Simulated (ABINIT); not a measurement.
Planning a run of ABINIT 10.8.3.22 (patched build) on RbCl (Pm-3m). The input:

```
acell 3*1.0 Angstrom
rprim 
  3.935970510000 0.000000000000 0.000000000000
  0.000000000000 3.935970510000 0.000000000000
  0.000000000000 0.000000000000 3.935970510000
ntypat 2
znucl 37 17
natom 2
typat 1 2
xred 
  0.000000000000 0.000000000000 0.000000000000
  0.500000000000 0.500000000000 0.500000000000
pp_dirpath "pseudos"
pseudos "Rb.upf, Cl.upf"
ecut 24
ngkpt 2 2 2
nshiftk 1
shiftk 0 0 0
kptopt 1
chksymbreak 0
istwfk *1
occopt 1
irdwfk 1
optdriver 3
nband 190
ecuteps 5.3
inclvkb 2
awtr 1
symchi 1
gwcalctyp 1
nfreqre 0
nfreqim 8
gwrpacorr 1
indata_prefix "in"
outdata_prefix "out"
tmpdata_prefix "tmp"
```

```sh
abinit run.abi > log
```

Q: How long will it take on 1 MPI rank of Arm Neoverse V1, shared host, and how much memory?

It took 30 s; on shared hardware allow 15 s to 61 s. Peak host memory was 0.26 GiB.

[Paths, hosts, dates, memory and timing lines, banners, echoed tables and standing remarks are left out of the program output.]

[Logs are printed without paths, hosts, clocks, repeated set-up lines and the standing remarks that a program may print on its own settings, such as how far it seeks lower states.]

[Runs of the session that timed out or met a known fault of the program may be left out.]

[Hosts, paths, dates, database ids (printed as entryN), source tags and the programs' standing remarks are cut or masked in the printed files.]

[G0W0 gaps are taken among the corrected bands and points alone; a level outside them can change the order at an edge.]

[Where the unnamed code stands beside ABINIT at settings called matched, ABINIT's density can come from a denser mesh and the files from another edition; pairs whose starting gaps differed by over 0.03 eV were left out, so agreement reads better than it is.]
